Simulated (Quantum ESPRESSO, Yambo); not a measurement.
An input for Yambo 5.3.0 (HfS2 (P-3m1)):

```
HF_and_locXC
rim_cut
RandQpts= 1000000
RandGvec= 1 RL
EXXRLvcs= 50 Ry
VXCRLvcs= 200 Ry
% QPkrange
 1 | 1 | 11 | 14 |
 12 | 12 | 11 | 14 |
 8 | 8 | 11 | 14 |
%
```

```sh
OMP_NUM_THREADS=1 mpirun -n 4 yambo -F gw5.in -J gw5 -C gw5 > gw5.log
```

The stored states that it reads are on a 6×6×4 mesh. The structure is trigonal, space group P-3m1 (No. 164). Conventional cell: a = 3.635 Å, b = 3.635 Å, c = 5.850 Å, α = 90.00°, β = 90.00°, γ = 120.00°. Nearest to Hf lie 6 S at 2.55 Å. Nearest to S lie 3 Hf at 2.55 Å. Farther neighbours and most contacts between anions are not listed.

Q: Estimate wall time and host memory on 4 MPI ranks of Intel Xeon Platinum 8259CL at 2.50GHz (Skylake/Cascade Lake), shared host.

It took 26 s; on shared hardware allow 13 s to 52 s. Peak host memory was 1.8 GiB.

The screening grows as filled bands × empty bands × pairs of k points, times the square of the screening basis for the matrix.

[Paths, hosts, dates, memory and timing lines, banners, echoed tables and standing remarks are left out of the program output.]

[Logs are printed without paths, hosts, clocks, repeated set-up lines and the standing remarks that a program may print on its own settings, such as how far it seeks lower states.]

[Runs of the session that timed out or met a known fault of the program may be left out.]

[Hosts, paths, dates, database ids (printed as entryN), source tags and the programs' standing remarks are cut or masked in the printed files.]

[This study's Quantum ESPRESSO runs used version 7.5.]
